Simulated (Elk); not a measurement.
**BaF2 (Fm-3m): ε∞ against volume**

The cell of BaF2 (Fm-3m) is scaled evenly and the response computed anew at each volume, on one mesh. The atoms keep their fractional positions.

Cell: a, b, c = 4.384, 4.384, 4.384 Å (primitive vectors), 3 atoms.

Method: Elk 11.2.3 (patched build), PBE, independent particles, k-mesh 8×8×8, Lorentzian half width 0.15 eV.

Launch of the response step: `OMP_NUM_THREADS=4 elk`. The series took 1.8 min in all, its band step included, on 4 threads of Arm Neoverse V1 (shared host).

```
V/V₀  V (Å³, primitive cell)      ε∞
0.94                   56.01  2.5219
0.96                   57.20  2.4984
0.98                   58.39  2.4760
1.00                   59.58  2.4544
1.02                   60.78  2.4336
1.04                   61.97  2.4136
1.06                   63.16       ?
```

For small changes the quantity should be close to linear in ln V.

Working, on the rows shown:

| x = ln(V/V₀) | y = ε∞ |
| --- | --- |
| -0.0618754 | 2.5219 |
| -0.040822 | 2.4984 |
| -0.0202027 | 2.476 |
| 0 | 2.4544 |
| 0.0198026 | 2.4336 |
| 0.0392207 | 2.4136 |

Means: x̄ = -0.010646, ȳ = 2.4663. Σ(x − x̄)(y − ȳ) = -0.00766, Σ(x − x̄)² = 0.007154. Slope = -0.00766 / 0.007154 = -1.071; intercept = ȳ − slope · x̄ = 2.4549. The line misses the rows shown by at most 0.00073.

Question: What does the fit predict for the withheld row, and how well does it do?

Answer: At x = 0.058269 the line gives y = 2.3925. The run gave 2.3943, so the extrapolation is off by 0.0018, 1.4 % of the range in the table.

Between the rows on either side of x = 0 the slope is (2.4336 − 2.476) / (0.019803 − (-0.020203)) = -1.06. So d ln ε∞/d ln V = -0.43 at V₀: ε∞ rises under slight compression. Fixed polarisabilities with Lorentz local fields (Clausius-Mossotti) would give −(ε − 1)(ε + 2)/3ε = -0.88, so the polarisability itself falls as the cell is compressed. Excitons are left out and so are local fields; PBE gaps are as a rule too small. The values come from a sum over the points of one k-mesh and carry its error, which grows as the direct gap shrinks. Spin-orbit coupling is left out.

[Logs are printed without paths, hosts, clocks, repeated set-up lines and the standing remarks that a program may print on its own settings, such as how far it seeks lower states.]
